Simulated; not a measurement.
# Starting-point dependence of the GW gap of CsGeBr3 (R3m)

How much of the starting functional survives in the G0W0 gap of CsGeBr3 (R3m)?

Method: G0W0 on several functionals, plane waves, PAW.

Most raw output is cut from this account.

In doubt: masses and optical values from hybrid runs of this build are listed as unsure (steps 3, 4), which bears on the screening that GW takes from such a start.

### 1. The starting structure

Symmetry: R3m, No. 160, trigonal system. Conventional cell: a = 7.939 Å, b = 7.939 Å, c = 10.005 Å, α = 90.00°, β = 90.00°, γ = 120.00°. Cs has 12 Br at 3.97 to 4.09 Å nearest. Nearest to Ge lie 6 Br at 2.55 to 3.14 Å. Nearest to Br lie 2 Ge at 2.55 to 3.14 Å and 4 Cs at 3.97 to 4.09 Å. Farther neighbours and most contacts between anions are not listed.

The cell and positions are those that the Materials Project relaxed with its own functionals (PBE, PBE+U or r2SCAN), kept fixed. Spin-orbit coupling is left out unless a step names it. The default PAW set here is soft_2. Its files were made with PBE.

### 2. G0W0 on PBE

Now the one-shot GW correction: screening in the RPA, then the self-energy of the levels asked for.

This step: G0W0 on PBE, plane waves, PAW.

The input, input.yaml:

```yaml
crystal:
  lattice:
    - [3.9692828316, 2.2916665113, 3.3349688208]
    - [-3.9692828316, 2.2916665113, 3.3349688208]
    - [0.0, -4.5833330226, 3.3349688208]
  atoms:
    - { symbol: Cs, position: [0.00130404, 0.00130404, 0.00130404] }
    - { symbol: Ge, position: [0.47708291, 0.47708291, 0.47708291] }
    - { symbol: Br, position: [0.02866813, 0.50547246, 0.50547246] }
    - { symbol: Br, position: [0.50547246, 0.50547246, 0.02866813] }
    - { symbol: Br, position: [0.50547246, 0.02866813, 0.50547246] }
kpoints:
  mp_grid: { grid: [4, 4, 4] }
hamiltonian:
  xc: pbe
scf:
  occupations: { method: fixed }
gw:
  n_empty_bands: 998
  ecut_chi: 180.0
  qp_bands: [v2, c2]
  qp_kpoints: band_edges
  screening: { model: contour_deformation }
```

The run is started by

```sh
$ dft run input.yaml --threads 3 --pin off --max-ram 64512MiB --backend cuda --events-out ev --progress --plain --runs-dir out --devices 1 --max-vram 24GiB  # rebuilt from the run's record
```

Wall time 59 s (1 × NVIDIA H100 80GB HBM3 (shared by 3 runs) with 3 threads of AMD EPYC 7R13 (Zen 3), shared host); peak memory 4.2 GiB.

This step gave:

* bands summed: 1020
* RPA ε∞ on this mesh (eigenvalues): 5.769, 5.769, 6.058
* plane waves in the screening matrix: 1009
* q-points in the mesh: 64
* G0W0 gap on the mesh: 2.269 eV
* k of the valence top: -0.5, -0.5, -0.5
* k of the conduction bottom: -0.5, -0.5, -0.5
* starting gap on the mesh: 1.212 eV
* Z at the valence top: 0.7568
* Z at the conduction bottom: 0.7712
* least direct G0W0 gap on the computed points: 2.269 eV

The gap on the mesh goes from 1.21 eV to 2.27 eV, a correction of +1.06 eV. Between the two edge states, bare exchange in place of the xc potential would open the gap by 5.11 eV, and correlation takes back 4.05 eV.

### 3. G0W0 on HSE06

One-shot GW remembers its start. Another functional's orbitals and levels show by how much.

This step: G0W0 on HSE06, plane waves, PAW.

Edit input.yaml of step 2 so:

```diff
@@ -14,3 +14,3 @@
 hamiltonian:
-  xc: pbe
+  xc: hse06
 scf:
```

Run time: 2.4 min. Hardware: 1 × NVIDIA H100 80GB HBM3 (shared by 3 runs) with 3 threads; peak memory 4.6 GiB; 3.2 min of CPU time.

Numbers from this step:

```yaml
bands_summed: 1020
rpa_eps_infinity_on_this_mesh_eigenvalues: 4.310, 4.310, 4.324
plane_waves_in_the_screening_matrix: 1009
q_points_in_the_mesh: 64
g0w0_gap_on_the_mesh: 2.670 eV
k_of_the_valence_top: -0.5, -0.5, -0.5
k_of_the_conduction_bottom: -0.5, -0.5, -0.5
starting_gap_on_the_mesh: 1.819 eV
z_at_the_valence_top: 0.7912
z_at_the_conduction_bottom: 0.8037
least_direct_g0w0_gap_on_the_computed_points: 2.670 eV
```

Against the run with 4×4×4 mesh, 998 empty bands, screening to 180 eV on PBE, the gap moves by +0.40 eV, while the start moved by +0.61 eV.

### 4. G0W0 on PBE0

This step: G0W0 on PBE0, plane waves, PAW.

Edit input.yaml of step 3 so:

```diff
@@ -14,3 +14,3 @@
 hamiltonian:
-  xc: hse06
+  xc: pbe0
 scf:
```

It took 2.4 min on 1 × NVIDIA H100 80GB HBM3 (shared by 3 runs) with 3 threads; peak memory 4.5 GiB.

This step gave:

- bands summed: 1020
- RPA ε∞ on this mesh (eigenvalues): 3.739, 3.781, 3.781
- plane waves in the screening matrix: 1009
- G0W0 gap on the mesh: 2.886 eV
- k of the valence top: -0.5, -0.5, -0.5
- k of the conduction bottom: -0.5, -0.5, -0.5
- starting gap on the mesh: 2.461 eV
- least direct G0W0 gap on the computed points: 2.886 eV

Against the run with 4×4×4 mesh, 998 empty bands, screening to 180 eV on HSE06, the gap moves by +0.22 eV, while the start moved by +0.64 eV.

### 5. The starts together

All on the 4×4×4 mesh with 998 empty bands and screening to 180 eV. Times are wall times on 1 × NVIDIA H100 80GB HBM3 (shared by 3 runs) with 3 threads of AMD EPYC 7R13 (Zen 3), shared host, good to a factor of about two.

```
start  starting gap (eV)  shift (eV)  G0W0 gap (eV)  RPA ε∞ (harmonic mean)  Z (valence, conduction)     time
  PBE               1.21       +1.06           2.27                    5.86               0.76, 0.77     59 s
HSE06               1.82       +0.85           2.67                    4.31               0.79, 0.80  2.4 min
 PBE0               2.46       +0.43           2.89                    3.77               0.81, 0.82  2.4 min
```

How the two edges are built up, in eV (the quasiparticle level is the starting level plus Σx plus Σc less Vxc):

| run | edge | start | Σx | Σc | Vxc | Z | QP |
| --- | --- | --- | --- | --- | --- | --- | --- |
| PBE | valence top | 4.02 | -17.92 | 0.54 | -16.58 | 0.76 | 3.21 |
| PBE | conduction bottom | 5.23 | -8.50 | -3.51 | -12.26 | 0.77 | 5.48 |
| HSE06 | valence top | 3.66 | -17.84 | 0.43 | -16.75 | 0.79 | 3.00 |
| HSE06 | conduction bottom | 5.48 | -8.28 | -3.40 | -11.87 | 0.80 | 5.67 |
| PBE0 | valence top | 3.33 | -17.87 | 0.35 | -17.07 | 0.81 | 2.89 |
| PBE0 | conduction bottom | 5.80 | -8.26 | -3.30 | -11.54 | 0.82 | 5.77 |

For a hybrid start, Vxc holds its share of exact exchange.

### 6. Results

```json
{
  "G0W0@PBE": "2.27 eV (start 1.21 eV)",
  "G0W0@HSE06": "2.67 eV (start 1.82 eV)",
  "G0W0@PBE0": "2.89 eV (start 2.46 eV)",
  "known limits": "not at the basis limit; no spin-orbit coupling"
}
```

What this shows: The starting gaps span 1.25 eV and the G0W0 gaps 0.62 eV. Between PBE and PBE0, 0.62 eV of the 1.25 eV survives, 49 %. PBE0 screens less than PBE (ε∞ 3.77 against 5.86). Of the 0.62 eV by which its G0W0 gap is higher, the correlation part gives +0.40 eV, and exchange with the one-particle terms, which follow the orbitals, +0.22 eV. The smallest correction, +0.43 eV, is on PBE0, the start nearest to reproducing itself. Bands and cutoff are finite, so the gap is not at the basis limit. The miss can reach some tenths of an eV and take either sign; the mesh is an error of its own. The program warns that the mesh is coarse for exact exchange, which bears on the hybrid start's gap. The many-body steps are scalar-relativistic: spin-orbit coupling is not in them.

[Paths, hosts, dates, memory and timing lines, banners, echoed tables and standing remarks are left out of the program output.]

[Logs are printed without paths, hosts, clocks, repeated set-up lines and the standing remarks that a program may print on its own settings, such as how far it seeks lower states.]

[Runs of the session that timed out or met a known fault of the program may be left out.]

[Cells called generated may have been cut or substituted from an entry of the Crystallography Open Database or the Materials Project.]

[Hosts, paths, dates, database ids (printed as entryN), source tags and the programs' standing remarks are cut or masked in the printed files.]
